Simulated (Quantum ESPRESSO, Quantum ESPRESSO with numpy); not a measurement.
# SrO under biaxial strain, [001] free, part 3 of 3

How do the gap, the valleys and the masses of SrO change in a film strained to its substrate, grown along [001]? The cell was relaxed beforehand at this level; its volume lies 3.4 % over that of the starting entry.

Quantum ESPRESSO 7.5; DFT PBE, scalar-relativistic, plane waves, PseudoDojo norm-conserving pseudopotentials, table sr-pbe-0.4.1-standard.

So far, gap (eV): step 4 (band edges, strain +0 %) 3.33; step 8 (strain 0.005) 3.30; step 10 (strain -0.01) 3.29; step 12 (strain 0.01) 3.27; step 14 (strain -0.015) 3.27.

The database entry behind the starting cell differs from later determinations by our own check (about 0.5 % short), so it need not match the best structure at ambient conditions.

## 16. Band edges, strain +1.5 %

The input, bands.in:

```
 &control
  verbosity = 'high'
    calculation='bands',
    prefix='x',
    outdir='./tmp',
    pseudo_dir='./pseudo',
 /
 &system
  nbnd = 16
    ibrav=0,
    nat=2,
    ntyp=2,
    ecutwfc=84.0,
    occupations='smearing',
    smearing='gaussian',
    degauss=0.001,
 /
 &electrons
  diago_full_acc = .true.
  diago_thr_init = 1.0d-9
    conv_thr=1.0d-10,
    mixing_beta=0.7,
    electron_maxstep=100,
 /
ATOMIC_SPECIES
 Sr     87.6200  Sr.upf
 O      15.9990  O.upf
CELL_PARAMETERS angstrom
     0.000000000    2.634126940    2.573707230
     2.634126940    0.000000000    2.573707230
     2.634126940    2.634126940    0.000000000
ATOMIC_POSITIONS crystal
 Sr     0.500000000   0.500000000   0.500000000
 O      0.000000000   0.000000000   0.000000000
K_POINTS crystal
 265
   0.000000000  0.500000000  0.500000000 1
   0.000000000  0.516769373  0.516769373 1
   0.016769373  0.500000000  0.516769373 1
   0.016384729  0.516384729  0.500000000 1
   0.011857737  0.511857737  0.523715475 1
  -0.011857737  0.511857737  0.500000000 1
   0.011585753  0.523443490  0.511857737 1
  -0.011585753  0.500271984  0.511857737 1
      [... 257 more points cut here ...]
```

Started as:

```sh
$ OMP_NUM_THREADS=1 mpirun -n 4 pw.x -nk 4 -in bands.in > bands.out
```

The log of the run:

```text
[banner, memory and clock lines left out]
Program PWSCF v.7.5

     Atomic positions and unit cell read from directory:
     ./tmp/x.save/

     Message from routine setup:
     using ibrav=0 with symmetry is DISCOURAGED, use correct ibrav instead

     G-vector sticks info

     bravais-lattice index     =            0
     lattice parameter (alat)  =       6.9594  a.u.
     unit-cell volume          =     241.0234 (a.u.)^3
     number of atoms/cell      =            2
     number of atomic types    =            2
     number of electrons       =        16.00
[...]
k = 0.7225-0.0000-0.0000 (  3134 PWs)   bands (ev):

   -24.8607  -7.5654  -7.3533  -6.9913  -6.9689   6.9642   7.3638   7.4500
[...]
k = 0.6990 0.0234-0.0000 (  3142 PWs)   bands (ev):

[...]
k = 0.6990 0.0000 0.0234 (  3134 PWs)   bands (ev):

[...]
[... levels at further points cut ...]
          k = 0.7261-0.0271-0.0271 (  3135 PWs)   bands (ev):

   -24.8607  -7.5939  -7.3787  -6.9782  -6.9211   6.9604   7.3431   7.4297
    10.9164  14.9900  17.1735  17.4421  18.1643  18.4675  20.5531  23.2210

     XML data file, pseudopotentials, collected wavefunctions
```

Elapsed: 46 s, on 4 MPI ranks of Arm Neoverse V1, shared host; peak memory 0.16 GiB.

Principal masses from central differences at 0.008 and 0.03 1/Å; none where several bands meet, where no mass tensor could be fitted or where the gap at the point is too small for a parabola; 0.04 and 0.08 1/Å away from Γ, extrapolated to zero step, since the plane-wave count jumps with k. Band extrema:

```csv
band,point,k1,k2,k3,valleys in the zone,degeneracy,E - E_VBM (eV),direct gap there (eV),m1 (m_e),m2 (m_e),m3 (m_e),DOS mass of one valley (m_e),conductivity mass (m_e),non-parabolicity (1/eV)
conduction,"(0,0.5,0.5)",0,0.5,0.5,2,1,3.321,3.42,0.404,0.42,1.24,0.594,0.53,-
conduction,"(0.5,0.5,0)",0.5,0.5,0,1,1,3.237,3.424,0.414,0.414,1.21,0.592,0.53,-
conduction,Γ,0,0,0,1,1,3.61,3.61,0.321,0.321,0.368,0.336,0.336,-
valence,Γ,0,0,0,1,1,0,3.61,0.323,4.64,4.64,1.91,0.851,-
valence,"(0,0.5,0.5)",0,0.5,0.5,2,1,-0.0989,3.42,0.504,1.69,12.1,2.18,1.13,-
```

The gap is 3.237 eV, -96 meV against the first member of the series.

## 17. Cell, strain -2 %

The cell differs from the one that the last finished run ended in (a 3.683 → 3.657 Å, b 3.683 → 3.657 Å, c 3.725 → 3.597 Å, α 59.6 → 60.5°, β 59.6 → 60.5°, γ 60.8 → 58.9°).

The input, scf.in:

```
 &control
    calculation='scf',
    prefix='x',
    outdir='./tmp',
    pseudo_dir='./pseudo',
    tprnfor=.true.,
    tstress=.true.,
 /
 &system
    ibrav=0,
    nat=2,
    ntyp=2,
    ecutwfc=84.0,
    occupations='smearing',
    smearing='gaussian',
    degauss=0.001,
 /
 &electrons
    conv_thr=1.0d-10,
    mixing_beta=0.7,
    electron_maxstep=100,
 /
ATOMIC_SPECIES
 Sr     87.6200  Sr.upf
 O      15.9990  O.upf
CELL_PARAMETERS angstrom
     0.000000000    2.543294977    2.627501684
     2.543294977    0.000000000    2.627501684
     2.543294977    2.543294977    0.000000000
ATOMIC_POSITIONS crystal
 Sr     0.500000000   0.500000000   0.500000000
 O      0.000000000   0.000000000   0.000000000
K_POINTS automatic
 6 6 6 0 0 0
```

Started as:

```sh
$ OMP_NUM_THREADS=1 mpirun -n 4 pw.x -nk 4 -in scf.in > scf.out
```

The log of the run:

```text
[banner, memory and clock lines left out]
Program PWSCF v.7.5

     Message from routine setup:
     using ibrav=0 with symmetry is DISCOURAGED, use correct ibrav instead

     G-vector sticks info

     bravais-lattice index     =            0
     lattice parameter (alat)  =       6.9103  a.u.
     unit-cell volume          =     229.3840 (a.u.)^3
     number of atoms/cell      =            2
     number of atomic types    =            2
[...]
Total force =     0.000000     Total SCF correction =     0.000000

     Computing stress (Cartesian axis) and pressure

          total   stress  (Ry/bohr**3)                   (kbar)     P=       27.75
   0.00028293   0.00000000  -0.00000000           41.62        0.00       -0.00
  -0.00000000   0.00028293  -0.00000000           -0.00       41.62       -0.00
   0.00000000  -0.00000000   0.00000003            0.00       -0.00        0.00

     XML data file, charge density, pseudopotentials, collected wavefunctions
[key lines of the parts left out:]
!    total energy              =    -101.78215571 Ry
the Fermi energy is     8.4103 ev
convergence has been achieved in  11 iterations
```

Wall time 7.6 s (4 MPI ranks); peak memory 0.16 GiB; 30 s of CPU time.

With a free strain of +1.24 %, built into this cell, the stress on the free axis is gone.

## 18. Band edges, strain -2 %

The input, bands.in:

```
 &control
  verbosity = 'high'
    calculation='bands',
    prefix='x',
    outdir='./tmp',
    pseudo_dir='./pseudo',
 /
 &system
  nbnd = 16
    ibrav=0,
    nat=2,
    ntyp=2,
    ecutwfc=84.0,
    occupations='smearing',
    smearing='gaussian',
    degauss=0.001,
 /
 &electrons
  diago_full_acc = .true.
  diago_thr_init = 1.0d-9
    conv_thr=1.0d-10,
    mixing_beta=0.7,
    electron_maxstep=100,
 /
ATOMIC_SPECIES
 Sr     87.6200  Sr.upf
 O      15.9990  O.upf
CELL_PARAMETERS angstrom
     0.000000000    2.543294977    2.627501684
     2.543294977    0.000000000    2.627501684
     2.543294977    2.543294977    0.000000000
ATOMIC_POSITIONS crystal
 Sr     0.500000000   0.500000000   0.500000000
 O      0.000000000   0.000000000   0.000000000
K_POINTS crystal
 265
   0.000000000  0.500000000  0.500000000 1
   0.000000000  0.516191119  0.516191119 1
   0.016191119  0.500000000  0.516191119 1
   0.016727195  0.516727195  0.500000000 1
   0.011448850  0.511448850  0.522897700 1
  -0.011448850  0.511448850  0.500000000 1
   0.011827913  0.523276763  0.511448850 1
  -0.011827913  0.499620937  0.511448850 1
      [... 257 more points cut here ...]
```

Started as:

```sh
$ OMP_NUM_THREADS=1 mpirun -n 4 pw.x -nk 4 -in bands.in > bands.out
```

The log of the run:

```text
[banner, memory and clock lines left out]
Program PWSCF v.7.5

     Atomic positions and unit cell read from directory:
     ./tmp/x.save/

     Message from routine setup:
     using ibrav=0 with symmetry is DISCOURAGED, use correct ibrav instead

     G-vector sticks info

     bravais-lattice index     =            0
     lattice parameter (alat)  =       6.9103  a.u.
     unit-cell volume          =     229.3840 (a.u.)^3
     number of atoms/cell      =            2
     number of atomic types    =            2
     number of electrons       =        16.00
[...]
k = 0.7422-0.0000 0.0000 (  2986 PWs)   bands (ev):

   -24.0983  -7.0429  -6.7937  -6.3274  -6.2819   7.6849   7.8676   8.0048
[...]
k = 0.7189 0.0233-0.0000 (  2978 PWs)   bands (ev):

[...]
k = 0.7189 0.0000 0.0233 (  2976 PWs)   bands (ev):

[...]
[... levels at further points cut ...]
          k = 0.7458-0.0269-0.0269 (  2976 PWs)   bands (ev):

   -24.0985  -7.0849  -6.7899  -6.3082  -6.2543   7.6800   7.8470   7.9838
    11.3699  15.8933  18.1596  18.3010  19.0696  19.4930  21.9067  24.3378

     XML data file, pseudopotentials, collected wavefunctions
```

Run time: 37 s. Hardware: 4 MPI ranks; peak memory 0.16 GiB.

Principal masses from central differences at 0.008 and 0.03 1/Å; none where several bands meet, where no mass tensor could be fitted or where the gap at the point is too small for a parabola; 0.04 and 0.08 1/Å away from Γ, extrapolated to zero step, since the plane-wave count jumps with k. Band extrema:

```csv
band,point,k1,k2,k3,valleys in the zone,degeneracy,E - E_VBM (eV),direct gap there (eV),m1 (m_e),m2 (m_e),m3 (m_e),DOS mass of one valley (m_e),conductivity mass (m_e),non-parabolicity (1/eV)
conduction,"(0,0.5,0.5)",0,0.5,0.5,2,1,3.252,3.317,0.39,0.412,1.21,0.579,0.516,-
conduction,"(0.5,0.5,0)",0.5,0.5,0,1,1,3.364,3.436,0.398,0.398,1.24,0.582,0.515,-
conduction,Γ,0,0,0,1,1,3.954,3.954,0.297,0.369,0.369,0.343,0.341,-
valence,Γ,0,0,0,1,2,0,3.954,-,-,-,-,-,-
valence,"(0,0.5,0.5)",0,0.5,0.5,2,1,-0.0649,3.317,0.486,1.74,7.69,1.87,1.09,-
```

The gap is 3.252 eV, -80 meV against the first member of the series.

## 19. Cell, strain +2 %

The cell differs from the one that the last finished run ended in (a 3.657 → 3.687 Å, b 3.657 → 3.687 Å, c 3.597 → 3.744 Å, α 60.5 → 59.5°, β 60.5 → 59.5°, γ 58.9 → 61.0°).

scf.in: that of step 17 with these lines changed.

```diff
@@ -26,5 +26,5 @@
 CELL_PARAMETERS angstrom
-     0.000000000    2.543294977    2.627501684
-     2.543294977    0.000000000    2.627501684
-     2.543294977    2.543294977    0.000000000
+     0.000000000    2.647102935    2.566811374
+     2.647102935    0.000000000    2.566811374
+     2.647102935    2.647102935    0.000000000
 ATOMIC_POSITIONS crystal
```

Started as:

```sh
$ OMP_NUM_THREADS=1 mpirun -n 4 pw.x -nk 4 -in scf.in > scf.out
```

The log of the run:

```text
[banner, memory and clock lines left out]
Program PWSCF v.7.5

     Message from routine setup:
     using ibrav=0 with symmetry is DISCOURAGED, use correct ibrav instead

     G-vector sticks info

     bravais-lattice index     =            0
     lattice parameter (alat)  =       6.9679  a.u.
     unit-cell volume          =     242.7517 (a.u.)^3
     number of atoms/cell      =            2
     number of atomic types    =            2
[...]
Total force =     0.000000     Total SCF correction =     0.000000

     Computing stress (Cartesian axis) and pressure

          total   stress  (Ry/bohr**3)                   (kbar)     P=      -20.89
  -0.00021301  -0.00000000   0.00000000          -31.34       -0.00        0.00
  -0.00000000  -0.00021301   0.00000000           -0.00      -31.34        0.00
   0.00000000   0.00000000  -0.00000002            0.00        0.00       -0.00

     XML data file, charge density, pseudopotentials, collected wavefunctions
[key lines of the parts left out:]
!    total energy              =    -101.78239684 Ry
the Fermi energy is    10.1649 ev
convergence has been achieved in  11 iterations
```

Run time: 8.7 s. Hardware: 4 MPI ranks; peak memory 0.16 GiB; 34 s of CPU time.

With a free strain of -1.09 %, built into this cell, the stress on the free axis is gone.

## 20. Band edges, strain +2 %

The input, bands.in:

```
 &control
  verbosity = 'high'
    calculation='bands',
    prefix='x',
    outdir='./tmp',
    pseudo_dir='./pseudo',
 /
 &system
  nbnd = 16
    ibrav=0,
    nat=2,
    ntyp=2,
    ecutwfc=84.0,
    occupations='smearing',
    smearing='gaussian',
    degauss=0.001,
 /
 &electrons
  diago_full_acc = .true.
  diago_thr_init = 1.0d-9
    conv_thr=1.0d-10,
    mixing_beta=0.7,
    electron_maxstep=100,
 /
ATOMIC_SPECIES
 Sr     87.6200  Sr.upf
 O      15.9990  O.upf
CELL_PARAMETERS angstrom
     0.000000000    2.647102935    2.566811374
     2.647102935    0.000000000    2.566811374
     2.647102935    2.647102935    0.000000000
ATOMIC_POSITIONS crystal
 Sr     0.500000000   0.500000000   0.500000000
 O      0.000000000   0.000000000   0.000000000
K_POINTS crystal
 265
   0.000000000  0.500000000  0.500000000 1
   0.000000000  0.516851981  0.516851981 1
   0.016851981  0.500000000  0.516851981 1
   0.016340829  0.516340829  0.500000000 1
   0.011916150  0.511916150  0.523832300 1
  -0.011916150  0.511916150  0.500000000 1
   0.011554711  0.523470861  0.511916150 1
  -0.011554711  0.500361439  0.511916150 1
      [... 257 more points cut here ...]
```

Started as:

```sh
$ OMP_NUM_THREADS=1 mpirun -n 4 pw.x -nk 4 -in bands.in > bands.out
```

The log of the run:

```text
[banner, memory and clock lines left out]
Program PWSCF v.7.5

     Atomic positions and unit cell read from directory:
     ./tmp/x.save/

     Message from routine setup:
     using ibrav=0 with symmetry is DISCOURAGED, use correct ibrav instead

     G-vector sticks info

     bravais-lattice index     =            0
     lattice parameter (alat)  =       6.9679  a.u.
     unit-cell volume          =     242.7517 (a.u.)^3
     number of atoms/cell      =            2
     number of atomic types    =            2
     number of electrons       =        16.00
[...]
k = 0.7199-0.0000 0.0000 (  3146 PWs)   bands (ev):

   -24.9658  -7.6462  -7.4271  -7.0893  -7.0613   6.8674   7.2780   7.3904
[...]
k = 0.6965 0.0235 0.0000 (  3150 PWs)   bands (ev):

[...]
k = 0.6965 0.0000 0.0235 (  3162 PWs)   bands (ev):

[...]
[... levels at further points cut ...]
          k = 0.7236-0.0271-0.0271 (  3160 PWs)   bands (ev):

   -24.9658  -7.6716  -7.4589  -7.0734  -7.0130   6.8637   7.2575   7.3699
    10.8547  14.8566  17.0260  17.3300  18.0058  18.3537  20.3747  23.0332

     XML data file, pseudopotentials, collected wavefunctions
```

Wall time 44 s (4 MPI ranks); peak memory 0.16 GiB; 2.9 min of CPU time.

Principal masses from central differences at 0.008 and 0.03 1/Å; none where several bands meet, where no mass tensor could be fitted or where the gap at the point is too small for a parabola; 0.04 and 0.08 1/Å away from Γ, extrapolated to zero step, since the plane-wave count jumps with k. Band extrema:

```csv
band,point,k1,k2,k3,valleys in the zone,degeneracy,E - E_VBM (eV),direct gap there (eV),m1 (m_e),m2 (m_e),m3 (m_e),DOS mass of one valley (m_e),conductivity mass (m_e),non-parabolicity (1/eV)
conduction,"(0,0.5,0.5)",0,0.5,0.5,2,1,3.319,3.418,0.403,0.424,1.24,0.597,0.532,-
conduction,"(0.5,0.5,0)",0.5,0.5,0,1,1,3.206,3.421,0.416,0.416,1.21,0.594,0.533,-
conduction,Γ,0,0,0,1,1,3.539,3.539,0.317,0.317,0.378,0.336,0.335,-
valence,Γ,0,0,0,1,1,0,3.539,0.323,4.73,4.73,1.93,0.853,-
valence,"(0,0.5,0.5)",0,0.5,0.5,2,1,-0.0995,3.418,0.496,1.73,12.8,2.22,1.12,-
```

The gap is 3.206 eV, -127 meV against the first member of the series.

## 21. The series

This step: DFT PBE, scalar-relativistic, plane waves, PseudoDojo norm-conserving pseudopotentials, table sr-pbe-0.4.1-standard (Quantum ESPRESSO with numpy post-processing).

In-plane strain imposed, axis 001 free. Series, by row:

```csv
imposed strain,strain of the first free axis,strain of the second free axis,pressure (GPa),volume (Å³/atom),gap (eV),VBM,CBM,electron conductivity mass (m_e),hole conductivity mass (m_e),next valence level below the top (eV),next conduction valley above the bottom (eV)
-0.02,0.01245,-,2.77,17,3.252,Γ,"(0,0.5,0.5)",0.516,1.34,0.1077,0.1112
-0.015,0.00925,-,2.01,17.11,3.272,Γ,"(0,0.5,0.5)",0.518,1.41,0.0796,0.0838
-0.01,0.00615,-,1.3,17.24,3.292,Γ,"(0,0.5,0.5)",0.52,1.48,0.0524,0.0564
-0.005,0.003,-,0.64,17.36,3.313,Γ,"(0,0.5,0.5)",0.521,1.52,0.0257,0.0282
0,1.40e-4,-,0.01,17.48,3.333,Γ,"(0,0.5,0.5)",0.523,1.47,-,0.4838
0.005,-0.00272,-,-0.57,17.61,3.301,Γ,"(0.5,0.5,0)",0.526,-,0.0242,0.0276
0.01,-0.00548,-,-1.12,17.73,3.269,Γ,"(0.5,0.5,0)",0.528,0.858,0.0479,0.0557
0.015,-0.00828,-,-1.62,17.86,3.237,Γ,"(0.5,0.5,0)",0.53,0.851,0.0712,0.0843
0.02,-0.01094,-,-2.09,17.99,3.206,Γ,"(0.5,0.5,0)",0.533,0.853,0.0936,0.1128
```

## 22. Results

```yaml
strain_minus_2: gap 3.252 eV, electron conductivity mass 0.516 mₑ
strain_minus_1p5: gap 3.272 eV, electron conductivity mass 0.518 mₑ
strain_minus_1: gap 3.292 eV, electron conductivity mass 0.52 mₑ
strain_minus_0p5: gap 3.313 eV, electron conductivity mass 0.521 mₑ
strain_plus_0: gap 3.333 eV, electron conductivity mass 0.523 mₑ
strain_plus_0p5: gap 3.301 eV, electron conductivity mass 0.526 mₑ
strain_plus_1: gap 3.269 eV, electron conductivity mass 0.528 mₑ
strain_plus_1p5: gap 3.237 eV, electron conductivity mass 0.53 mₑ
strain_plus_2: gap 3.206 eV, electron conductivity mass 0.533 mₑ
```

What this shows: Under compression the gap changes by -40 meV for each per cent of compression (line through 5 points, worst residual 0 meV). Under tension the gap changes by -63 meV for each per cent of tension (line through 5 points, worst residual 0 meV). At small strain the free axis responds with -0.58 times the imposed strain, which is −2C12/C11 in a cubic crystal. The strain splits the valence top: the next level lies 52 meV below it at -1 % and 48 meV below it at +1 %. Without spin–orbit coupling, spacings that are not well above its splitting, and the hole masses, are not those of the real crystal. The structure type is kept, and no dislocations or phase changes relieve the strain. The electron mass in the table averages three directions; which valleys are lowest decides the masses in and across the plane. Masses in the series are curvatures where the edge is a single band and thermal averages where it is degenerate or crowded, so they are not all alike in kind. Semilocal functionals usually give gaps that are too small, and light masses that are too light along with them. Spin–orbit coupling is left out, which can shift and split bands of the heavier elements.

[Launcher and loader lines and one remark on files are left out of these logs.]

[Logs are printed without paths, hosts, clocks, repeated set-up lines and the standing remarks that a program may print on its own settings, such as how far it seeks lower states.]

[Hosts, paths, dates, database ids (printed as entryN), source tags and the programs' standing remarks are cut or masked in the printed files.]
